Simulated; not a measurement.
# ZrSe2 (P-3m1): phonons and vibrational spectra

Task: relax ZrSe2 (P-3m1), then find its harmonic phonons.

Method: DFT PBEsol, scalar-relativistic, plane waves, PAW.

The experiments to compare with:

For ZrSe2, 1T octahedral layered (bulk crystal), “Stress-Tuned Optical Transitions in Layered 1T-MX2 (M= Hf, Zr, Sn; X= S, Se) Crystals” (2022, arxiv:2210.12074) quotes earlier work: band gap (fundamental indirect gap, quoted from earlier experiment) 1.2 eV [Literature value; other experiments cited in the same table give 1.10 and 1.18 eV.].

For ZrSe2, 1T (CdI2 type) (pristine crystal), “Near room-temperature intrinsic exchange bias in an Fe intercalated ZrSe2 spin glass” (2023, arxiv:2307.05595) gives, by Raman, 532 nm excitation: Raman mode (Eg, in-plane) 147 cm⁻¹; Raman mode (A1g, out-of-plane) 194 cm⁻¹.

The database entry behind the starting cell differs from later determinations by our own check (c about 0.8 % long), so it need not match the best structure at ambient conditions.

### 1. Starting point

Symmetry: P-3m1, No. 164, trigonal system. Conventional cell: a = 3.798 Å, b = 3.798 Å, c = 6.192 Å, α = 90.00°, β = 90.00°, γ = 120.00°. Zr has 6 Se at 2.68 Å nearest. Nearest to Se lie 3 Zr at 2.68 Å. Farther neighbours and most contacts between anions are not listed.

### 2. Relaxation

Harmonic phonons are second derivatives at a point where the forces vanish, and they are wanted at zero stress, so atoms and cell are relaxed first.

Input file input.yaml:

```yaml
crystal:
  lattice:
    - [3.798, 0.0, 0.0]
    - [-1.899, 3.2891644836, 0.0]
    - [0.0, 0.0, 6.192]
  atoms:
    - { symbol: Zr, position: [0.0, 0.0, 0.0] }
    - { symbol: Se, position: [0.3333333333, 0.6666666667, 0.25] }
    - { symbol: Se, position: [0.6666666667, 0.3333333333, 0.75] }
kpoints:
  mp_grid: { grid: [12, 12, 6] }
hamiltonian:
  xc: pbesol
scf:
  occupations: { method: gaussian, width: 0.02 }
output:
  forces: true
  stress: true
  eigenvalues: true
relax:
  adjacent_minimum: "off"
  f_tol: 0.005
  max_steps: 80
  cell: { stress_tol: 0.05 }
```

The run is started by

```sh
> dft run input.yaml --threads 4 --pin off --max-ram 14336MiB --backend cpu --events-out ev --progress --plain --runs-dir out
```

Numbers of over 12 decimals in the logs are rounded to 6 here.

The program printed:

```text
Engine: dft, aarch64-unknown-linux-gnu
Pseudopotentials: kind: paw
Pseudopotential: Zr, paw, valence charge 12, recommended cutoff 420 eV (normal), Zr.paw
Pseudopotential: Se, paw, valence charge 16, recommended cutoff 420 eV (normal), Se.paw
Functional definition: PBEsol
  exchange = pbesol_x
  correlation = pbesol_c
Crystal: 3 atoms, lattice volume = 77.352 Å³
Basis set: ecut = 420 eV, 1521 PW (Γ), exchange–correlation on 54×54×90 points (8 copies of the dense FFT grid, shifted against one another)
Bands: 27, of which v1, the nominal top of the filled ones, is band 22 counted from 1 (21 counted from 0)
Symmetry: 12 space group operations
Space group: P-3m1 (ITA 164), of the structure as read, at distance tolerance 4.3e-5 Å
k-points: 100 of 864
Non-local potential: Zr, projectors of the file, l = 0: 3, l = 1: 2, l = 2: 2, l = 3: 2
Non-local potential: Se, projectors of the file, l = 0: 2, l = 1: 2, l = 2: 3, l = 3: 1
PAW form: soft (Blöchl's): semilocal exchange-correlation on the pseudo side does not see the compensation charge
PAW frozen core: Zr, regenerated for the run's functional, and the local potential with it (the file was generated under x = pbe(κ = 0.804, μ = 0.219515), c = pbe(β = 0.066725))
PAW frozen core: Se, regenerated for the run's functional, and the local potential with it (the file was generated under x = pbe(κ = 0.804, μ = 0.219515), c = pbe(β = 0.066725))
PAW one-centre angular grid: Zr, 590 points (default); XC on 64 Gauss nodes
PAW one-centre angular grid: Se, 590 points (default); XC on 64 Gauss nodes
Initial density: superposition of atomic densities (neutral atoms: chi_scale 0, normalization atom), corrected by the library's trained network
Initial wavefunctions: pseudopotential atomic-orbital guess
Functional: x = pbesol(κ = 0.804, μ = 0.123457), c = pbesol(β = 0.046)
SCF iter   1: F=—  HF=-14981.064612 eV  |F-HF|=—  |Δ(HF+E_count)|=         —  Δρ=2.53e-3  dr2=7.90e-3  ethr=1.77e-3  ⟨swp⟩=6.2  Hψ=10475  notcnv=0
preconditioner: auto → Resta (q_TF=auto, 2.483 Å⁻¹)  ε∞=5.6  [insulator: Δε(μ)=0.294 eV  Ē_g=7.866 eV  σ=0.020 eV  W_gap=1.00  n_scr=22 (ndim 8)  ℏωp=16.9 eV  f_vac=0.068  D(μ)=0.00/eV (n_scr^D=0)  ε∞_Penn≈5.6]
SCF iter   2: F=—  HF=-14981.063097 eV  |F-HF|=—  |Δ(HF+E_count)|=   1.51e-3  Δρ=1.26e-3  dr2=1.01e-3  ethr=1.80e-5  ⟨swp⟩=3.0  Hψ=6096  notcnv=0  defer=100
SCF iter   3: F=—  HF=-14981.063193 eV  |F-HF|=—  |Δ(HF+E_count)|=   9.60e-5  Δρ=6.25e-4  dr2=3.00e-4  ethr=2.29e-6  ⟨swp⟩=2.0  Hψ=3060  notcnv=0  defer=100
SCF iter   4: F=—  HF=-14981.063284 eV  |F-HF|=—  |Δ(HF+E_count)|=   9.16e-5  Δρ=1.06e-4  dr2=1.48e-5  ethr=6.82e-7  ⟨swp⟩=2.0  Hψ=3400  notcnv=0  defer=100
SCF iter   5: F=—  HF=-14981.063293 eV  |F-HF|=—  |Δ(HF+E_count)|=   9.07e-6  Δρ=2.71e-5  dr2=6.14e-7  ethr=3.36e-8  ⟨swp⟩=2.0  Hψ=3397  notcnv=0  defer=100
SCF iter   6: F=—  HF=-14981.063295 eV  |F-HF|=—  |Δ(HF+E_count)|=   1.05e-6  Δρ=9.02e-6  dr2=1.61e-7  ethr=2.27e-10  ⟨swp⟩=7.7  Hψ=11531  notcnv=0
SCF iter   7: F=-14981.063295 eV  HF=-14981.063295 eV  |F-HF|=2.04e-9  |Δ(HF+E_count)|=   1.12e-7  Δρ=2.68e-6  dr2=1.05e-8  ethr=2.27e-10  ⟨swp⟩=4.8  Hψ=10730  notcnv=0
SCF 1 converged in 7 iterations: F = -14981.063295 eV  dr2 = 1.05e-8
  greatest PAW one-centre occupation: 1.000 electrons in one spin orbital (limit 2), on the Se atom at site 2 (counted from 0), in its partial waves of l = 2
relax step   1: F+E_penalty+E_count = -14981.06329462 eV  Δ(F+E_penalty+E_count) = +0.000e0 eV  max|allowed force component| = 8.663e-2 eV/Å  Δτ_max = 0.0000 Å  P = -1.225 GPa  Ω = 77.352 Å³  (7 SCF iters, dr2 threshold 1.00e-7 eV, accepted)
Crystal: 3 atoms, lattice volume = 70.577 Å³
Basis set: ecut = 420 eV, 1353 PW (Γ), exchange–correlation on 54×54×90 points (8 copies of the dense FFT grid, shifted against one another)
Initial density: handed on by an earlier stage of this run
Initial wavefunctions: those handed on with the density
iter 1 solved again at ethr=2.09e-3 eV; its pass at ethr=3.10e-3 eV (dr2=9.20e-1 eV) is discarded
SCF iter   1: F=—  HF=-14981.188680 eV  |F-HF|=—  |Δ(HF+E_count)|=         —  Δρ=1.82e-2  dr2=9.25e-1  ethr=2.09e-3  ⟨swp⟩=1.0  Hψ=13762  notcnv=0
preconditioner: auto → LDOS  [metal: Δε(μ)=0.015 eV  Ē_g=7.891 eV  σ=0.020 eV  W_gap=0.38  n_scr=22 (ndim 8)  ℏωp=17.7 eV  f_vac=0.017  D(μ)=0.81/eV (n_scr^D=2)  β→1.0]
SCF iter   2: F=—  HF=-14981.361192 eV  |F-HF|=—  |Δ(HF+E_count)|=   1.73e-1  Δρ=2.35e-2  dr2=1.84e0  ethr=2.09e-3  ⟨swp⟩=3.5  Hψ=5114  notcnv=0
preconditioner: auto → Resta (q_TF=auto, 2.522 Å⁻¹)  ε∞=5.4  [insulator: Δε(μ)=0.031 eV  Ē_g=8.421 eV  σ=0.020 eV  W_gap=0.72  n_scr=22 (ndim 8)  ℏωp=17.7 eV  f_vac=0.024  D(μ)=0.17/eV (n_scr^D=0)  ε∞_Penn≈5.4  β→0.5]
SCF iter   3: F=—  HF=-14981.065415 eV  |F-HF|=—  |Δ(HF+E_count)|=   2.96e-1  Δρ=7.77e-3  dr2=1.87e-1  ethr=2.09e-3  ⟨swp⟩=2.2  Hψ=3978  notcnv=0  defer=76
SCF iter   4: F=—  HF=-14981.035346 eV  |F-HF|=—  |Δ(HF+E_count)|=   3.01e-2  Δρ=1.81e-3  dr2=7.47e-3  ethr=4.25e-4  ⟨swp⟩=2.1  Hψ=3665  notcnv=0  defer=84
SCF iter   5: F=—  HF=-14981.034478 eV  |F-HF|=—  |Δ(HF+E_count)|=   8.68e-4  Δρ=7.08e-4  dr2=9.54e-4  ethr=1.70e-5  ⟨swp⟩=2.0  Hψ=3333  notcnv=0  defer=87
SCF iter   6: F=—  HF=-14981.034326 eV  |F-HF|=—  |Δ(HF+E_count)|=   1.51e-4  Δρ=1.15e-4  dr2=3.18e-5  ethr=2.17e-6  ⟨swp⟩=2.0  Hψ=2956  notcnv=0  defer=87
SCF iter   7: F=—  HF=-14981.034319 eV  |F-HF|=—  |Δ(HF+E_count)|=   7.12e-6  Δρ=3.94e-5  dr2=1.17e-6  ethr=7.23e-8  ⟨swp⟩=2.0  Hψ=4768  notcnv=0  defer=87
SCF iter   8: F=-14981.034320 eV  HF=-14981.034320 eV  |F-HF|=4.16e-8  |Δ(HF+E_count)|=   9.03e-7  Δρ=1.13e-5  dr2=1.02e-7  ethr=6.82e-10  ⟨swp⟩=9.4  Hψ=12265  notcnv=0
SCF 2 converged in 8 iterations: F = -14981.034320 eV  dr2 = 1.02e-7
relax step   2: F+E_penalty+E_count = -14981.03432021 eV  Δ(F+E_penalty+E_count) = +2.897e-2 eV  max|allowed force component| = 4.378e-1 eV/Å  Δτ_max = 0.1332 Å  P = +0.111 GPa  Ω = 70.577 Å³  energy of the carried Pulay correction = +8.006e-4 eV  (8 SCF iters, dr2 threshold 3.00e-7 eV, rejected (line search))
Crystal: 3 atoms, lattice volume = 73.788 Å³
Basis set: ecut = 420 eV, 1425 PW (Γ), exchange–correlation on 54×54×90 points (8 copies of the dense FFT grid, shifted against one another)
iter 1 solved again at ethr=5.14e-4 eV; its pass at ethr=3.10e-3 eV (dr2=2.26e-1 eV) is discarded
SCF iter   1: F=—  HF=-14981.128367 eV  |F-HF|=—  |Δ(HF+E_count)|=         —  Δρ=1.00e-2  dr2=2.27e-1  ethr=5.14e-4  ⟨swp⟩=1.0  Hψ=13508  notcnv=0
preconditioner: auto → Resta (q_TF=auto, 2.503 Å⁻¹)  ε∞=5.5  [insulator: Δε(μ)=0.206 eV  Ē_g=8.165 eV  σ=0.020 eV  W_gap=1.00  n_scr=22 (ndim 8)  ℏωp=17.3 eV  f_vac=0.050  D(μ)=0.00/eV (n_scr^D=0)  ε∞_Penn≈5.5]
SCF iter   2: F=—  HF=-14981.085821 eV  |F-HF|=—  |Δ(HF+E_count)|=   4.25e-2  Δρ=3.60e-3  dr2=1.30e-2  ethr=5.14e-4  ⟨swp⟩=2.1  Hψ=3714  notcnv=0
SCF iter   3: F=—  HF=-14981.082575 eV  |F-HF|=—  |Δ(HF+E_count)|=   3.25e-3  Δρ=1.44e-3  dr2=2.50e-3  ethr=2.96e-5  ⟨swp⟩=2.8  Hψ=5074  notcnv=0
SCF iter   4: F=—  HF=-14981.082457 eV  |F-HF|=—  |Δ(HF+E_count)|=   1.17e-4  Δρ=5.65e-4  dr2=3.33e-4  ethr=5.68e-6  ⟨swp⟩=2.8  Hψ=5233  notcnv=0
SCF iter   5: F=—  HF=-14981.082511 eV  |F-HF|=—  |Δ(HF+E_count)|=   5.37e-5  Δρ=1.80e-4  dr2=3.96e-5  ethr=7.58e-7  ⟨swp⟩=2.1  Hψ=3648  notcnv=0
SCF iter   6: F=—  HF=-14981.082517 eV  |F-HF|=—  |Δ(HF+E_count)|=   6.46e-6  Δρ=5.73e-5  dr2=3.54e-6  ethr=9.01e-8  ⟨swp⟩=2.0  Hψ=4798  notcnv=0
SCF iter   7: F=—  HF=-14981.082522 eV  |F-HF|=—  |Δ(HF+E_count)|=   4.52e-6  Δρ=1.03e-5  dr2=9.60e-8  ethr=8.04e-9  ⟨swp⟩=2.0  Hψ=3500  notcnv=0
SCF iter   8: F=—  HF=-14981.082522 eV  |F-HF|=—  |Δ(HF+E_count)|=   1.76e-7  Δρ=2.88e-6  dr2=9.90e-9  ethr=2.18e-10  ⟨swp⟩=2.0  Hψ=3500  notcnv=0
SCF iter   9: F=—  HF=-14981.082522 eV  |F-HF|=—  |Δ(HF+E_count)|=   1.60e-8  Δρ=6.06e-7  dr2=3.98e-10  ethr=2.25e-11  ⟨swp⟩=2.0  Hψ=3483  notcnv=0
SCF iter  10: F=-14981.082522 eV  HF=-14981.082522 eV  |F-HF|=1.09e-11  |Δ(HF+E_count)|=  5.68e-10  Δρ=1.64e-7  dr2=2.33e-11  ethr=1.00e-12  ⟨swp⟩=4.1  Hψ=13099  notcnv=0
SCF 3 converged in 10 iterations: F = -14981.082522 eV  dr2 = 2.33e-11
relax step   3: F+E_penalty+E_count = -14981.08252207 eV  Δ(F+E_penalty+E_count) = -1.923e-2 eV  max|allowed force component| = 1.597e-1 eV/Å  Δτ_max = 0.0378 Å  P = +0.931 GPa  Ω = 73.788 Å³  energy of the carried Pulay correction = +4.122e-4 eV  (10 SCF iters, accepted)
[...]
relax step   4: F+E_penalty+E_count = -14981.08533533 eV  Δ(F+E_penalty+E_count) = -2.813e-3 eV  max|allowed force component| = 7.976e-3 eV/Å  Δτ_max = 0.0152 Å  P = -0.042 GPa  Ω = 73.988 Å³  energy of the carried Pulay correction = +3.886e-4 eV  (5 SCF iters, dr2 threshold 3.00e-7 eV, accepted)
[...]
relax step   5: F+E_penalty+E_count = -14981.08534648 eV  Δ(F+E_penalty+E_count) = -1.114e-5 eV  max|allowed force component| = 4.152e-4 eV/Å  Δτ_max = 0.0002 Å  P = -0.004 GPa  Ω = 73.963 Å³  energy of the carried Pulay correction = +3.916e-4 eV  (4 SCF iters, dr2 threshold 1.16e-8 eV, accepted)
Basis set: ecut = 420 eV, 1449 PW (Γ), exchange–correlation on 50×50×90 points (8 copies of the dense FFT grid, shifted against one another)
Initial wavefunctions: pseudopotential atomic-orbital guess (no wavefunctions were taken with the density)
iter 1 solved again at ethr=5.94e-8 eV; its pass at ethr=3.10e-3 eV (dr2=2.62e-5 eV) is discarded
SCF iter   1: F=—  HF=-14981.084975 eV  |F-HF|=—  |Δ(HF+E_count)|=         —  Δρ=3.35e-5  dr2=9.88e-8  ethr=5.94e-8  ⟨swp⟩=3.2  Hψ=18390  notcnv=0
preconditioner: auto → Resta (q_TF=auto, 2.502 Å⁻¹)  ε∞=5.7  [insulator: Δε(μ)=0.090 eV  Ē_g=8.009 eV  σ=0.020 eV  W_gap=1.00  n_scr=22 (ndim 8)  ℏωp=17.3 eV  f_vac=0.035  D(μ)=0.00/eV (n_scr^D=0)  ε∞_Penn≈5.7]
SCF iter   2: F=—  HF=-14981.084970 eV  |F-HF|=—  |Δ(HF+E_count)|=   4.63e-6  Δρ=1.85e-5  dr2=5.03e-8  ethr=2.25e-10  ⟨swp⟩=2.0  Hψ=4809  notcnv=0
SCF iter   3: F=—  HF=-14981.084971 eV  |F-HF|=—  |Δ(HF+E_count)|=   6.30e-8  Δρ=6.73e-6  dr2=9.00e-9  ethr=1.14e-10  ⟨swp⟩=2.0  Hψ=3406  notcnv=0
SCF iter   4: F=—  HF=-14981.084971 eV  |F-HF|=—  |Δ(HF+E_count)|=   6.66e-9  Δρ=1.45e-6  dr2=5.72e-10  ethr=2.05e-11  ⟨swp⟩=2.7  Hψ=4223  notcnv=0
SCF iter   5: F=—  HF=-14981.084971 eV  |F-HF|=—  |Δ(HF+E_count)|=  1.53e-10  Δρ=2.60e-7  dr2=3.75e-11  ethr=1.30e-12  ⟨swp⟩=2.0  Hψ=3365  notcnv=0
SCF iter   6: F=-14981.084971 eV  HF=-14981.084971 eV  |F-HF|=3.64e-12  |Δ(HF+E_count)|=  1.46e-11  Δρ=4.30e-8  dr2=2.60e-12  ethr=1.00e-12  ⟨swp⟩=5.1  Hψ=11674  notcnv=0
SCF 6 converged in 6 iterations: F = -14981.084971 eV  dr2 = 2.60e-12
relax step   6: F+E_penalty+E_count = -14981.08497051 eV  Δ(F+E_penalty+E_count) = +3.760e-4 eV  max|allowed force component| = 2.628e-4 eV/Å  Δτ_max = 0.0000 Å  P = -0.005 GPa  Ω = 73.963 Å³  stress off target by 1.05e-2 GPa  SCF on the basis re-selected at this cell (its energy is not comparable with the rows above)  (6 SCF iters)
basis re-selected at this cell: Δ(F+E_penalty+E_count) = +3.760e-4 eV, ΔP = -0.001 GPa vs the last step (what re-selecting the basis moved, of the pressure what is left beyond the Pulay correction that the steps carried, after the strain that the cell walked since its last selection, with what the two solves' SCF thresholds leave and, on support functions, any second-order correction that the steps lacked; it is no measure of the basis error at this ecutwfc). The dense FFT grid was sized anew with the basis: this SCF ran on 25×25×45 points, the steps before it on 27×27×45, so part of this shift can come from that change (see relax.cell in the input reference). [rest of the remark cut]
SCF converged after 6 iterations
Free energy (F): -14981.084971 eV
Harris-Foulkes:  -14981.084971 eV  (|F-HF|=3.64e-12)
Internal energy: -14981.084970 eV  (E = F + TS)
E sigma→0 (E₀):  -14981.084970 eV
Entropy (-TS):   -0.000000 eV (-0.000 meV/atom)
Fermi energy:    9.351184 eV
--- Per-component energies (eV) ---
  E_band       = -876.453028
  E_kinetic    = 571.011342
  E_local      = -5705.945447  (includes V_loc(G=0)·N_el)
  E_nonlocal   = -1106.084319
  E_hartree    = 2698.321768
  E_xc         = -368.314814
  E_vxc        = -388.033034  (∫ρ·V_xc dr)
  E_paw        = -6634.574147  (= ΣΔE_a)
  E_vpaw       = 355.956112  (= ΣTr[D̂ρ^β])
  E_aug_tail   = -0.001161  (compensation charges beyond the density's cutoff)
  E_ewald      = -4437.680814
  E_core_change = 2.182621  (= ΣΔE_core)
  E_smearing   = -0.000000  (= −TS)
  E_closure    = 0.000000  (closes the sum)
  Σ components = -14981.084971   (vs F -14981.084971, Δ=0.00e0)
--- Forces (eV/Å), atoms counted from 1 ---
  atom   1  Zr     0.00000000     0.00000000     0.00000000
  atom   2  Se     0.00000000    -0.00000000    -0.00026284
  atom   3  Se     0.00000000     0.00000000     0.00026284
  max |Σ_I F_I| component: 5.42e-20 eV/Å
--- Stress (GPa, compression-positive) ---
       -0.002057       0.000000       0.000000
        0.000000      -0.002057      -0.000000
        0.000000      -0.000000      -0.010496
  P = ⅓ Tr σ = -0.0049 GPa (-0.049 kbar)
--- Band table (eV; the first three rows and the last of 100) ---
  k-point 0: bands = [... 18 lower, 6.6305, 9.2736, 9.3071, 9.3071, 10.3242, 10.3242, 10.6217, 13.5080, ... 1 higher]
  k-point 1: bands = [... 18 lower, 6.6451, 8.6371, 9.2521, 9.2521, 10.3162, 10.3162, 10.8826, 13.6222, ... 1 higher]
  k-point 2: bands = [... 18 lower, 6.6755, 7.5667, 9.1457, 9.1457, 10.2995, 10.2995, 11.0914, 13.8604, ... 1 higher]
  k-point 99: bands = [... 18 lower, 5.8327, 6.6754, 7.1482, 7.1482, 11.1590, 11.3700, 11.3700, 14.3207, ... 1 higher]
--- Relaxed structure (5 steps of the walk, 4 accepted, 1 SCFs on fresh bases) ---
  F+E_penalty+E_count = -14981.08497051 eV   max|allowed force component| = 2.628e-4 eV/Å   (the final SCF, on the basis selected at the relaxed cell)
  cell:  # Å, volume = 73.9625 Å³
    - [3.729265, 0, 0]
    - [-1.864633, 3.229638, -3.2067349141870836e-18]
    - [0, -6.036822630102824e-18, 6.140936]
  atoms:
    - { symbol: Zr, position: [0, 0, -1.8677040008363555e-19] }
    - { symbol: Se, position: [0.333333, 0.666667, 0.258522] }
    - { symbol: Se, position: [0.666667, 0.333333, 0.741478] }
```

Elapsed: 16 s, on 4 threads of Arm Neoverse V2, shared host; peak memory 0.52 GiB.

Step by step:

```csv
step,energy less that of the first step (eV),largest force component (eV/Å),pressure (GPa),volume (Å³)
1,0.0000,0.0866,-1.23,77.35
2,0.0290,0.4378,0.11,70.58
3,-0.0192,0.1597,0.93,73.79
4,-0.0220,0.0080,-0.04,73.99
5,-0.0221,0.0004,0.00,73.96
6*,-0.0217,0.0003,0.00,73.96
```

Relaxation steps marked * repeat the geometry before them on a plane-wave basis chosen anew for their cell, so energy and pressure can jump there. Relaxation step 2 was tried and not accepted.

The run keeps the 12 symmetry operations that it works with, so distortions that break them were not tested.

```
conventional cell, symmetrised  before  after  change
                         a (Å)   3.798  3.729  -1.8 %
                         b (Å)   3.798  3.729  -1.8 %
                         c (Å)   6.192  6.141  -0.8 %
              volume (Å³/atom)   25.78  24.65  -4.4 %
```

The atoms that moved most (Å, as changes of fractional coordinates times the final cell):

```
atom     dx     dy      dz  length
 Se2  0.000  0.000   0.052   0.052
 Se3  0.000  0.000  -0.052   0.052
```

Final coordinates:

```
Zr Se
1.0
     3.72927    0.00000    0.00000
    -1.86463    3.22964    0.00000
     0.00000    0.00000    6.14094
Zr Se
1 2
Direct
  0.00000 0.00000 0.00000
  0.33333 0.66667 0.25852
  0.66667 0.33333 0.74148
```

This step gave:

```yaml
pressure: -0.004870 GPa
volume_per_atom: 24.65 Å³
gap_on_the_k_mesh: 0.08992 eV
direct_gap_on_mesh: 1.017 eV
```

In this step the volume went from 25.78 to 24.65 Å³/atom.

### 3. Tight relaxation

Phonons need a cell at rest on their own settings, so the relaxation is repeated with tight tolerances on forces and stress on the k mesh and occupations of the first response run.

input.yaml, the sections that differ from step 2:

```yaml
crystal:
  lattice:
    - [3.7292650385, 0.0, 0.0]
    - [-1.8646325192, 3.2296382608, 0.0]
    - [0.0, 0.0, 6.1409361975]
  atoms:
    - { symbol: Zr, position: [0.0, 0.0, 0.0] }
    - { symbol: Se, position: [0.3333333333, 0.6666666667, 0.2585222762] }
    - { symbol: Se, position: [0.6666666667, 0.3333333333, 0.7414777238] }
relax:
  adjacent_minimum: "off"
  f_tol: 0.001
  max_steps: 60
  cell: { stress_tol: 0.01 }
# kpoints, hamiltonian, scf, output: as in step 2
```

The program printed:

```text
[...]
Crystal: 3 atoms, lattice volume = 73.963 Å³
Basis set: ecut = 420 eV, 1449 PW (Γ), exchange–correlation on 50×50×90 points (8 copies of the dense FFT grid, shifted against one another)
Bands: 27, of which v1, the nominal top of the filled ones, is band 22 counted from 1 (21 counted from 0)
Symmetry: 12 space group operations
[...]
k-points: 100 of 864
[...]
--- Relaxed structure (2 steps of the walk, 2 accepted, 1 SCFs on fresh bases) ---
[...]
cell:  # Å, volume = 73.9457 Å³
    - [3.729244, -2.8867356300112544e-11, 0]
    - [-1.864622, 3.229620, 0]
    - [0, 0, 6.139607]
  atoms:
    - { symbol: Zr, position: [0, 0, 0] }
    - { symbol: Se, position: [0.333333, 0.666667, 0.258563] }
    - { symbol: Se, position: [0.666667, 0.333333, 0.741437] }
[key lines of the parts left out:]
SCF converged after 5 iterations
Free energy (F): -14981.084970 eV
Fermi energy:    9.354614 eV
P = ⅓ Tr σ = 0.0020 GPa (0.020 kbar)
```

It took 7.2 s on 4 threads; peak memory 0.51 GiB.

[end of part 1 of 2]

[Logs are printed without paths, hosts, clocks, repeated set-up lines and the standing remarks that a program may print on its own settings, such as how far it seeks lower states.]

[Hosts, paths, dates, database ids (printed as entryN), source tags and the programs' standing remarks are cut or masked in the printed files.]
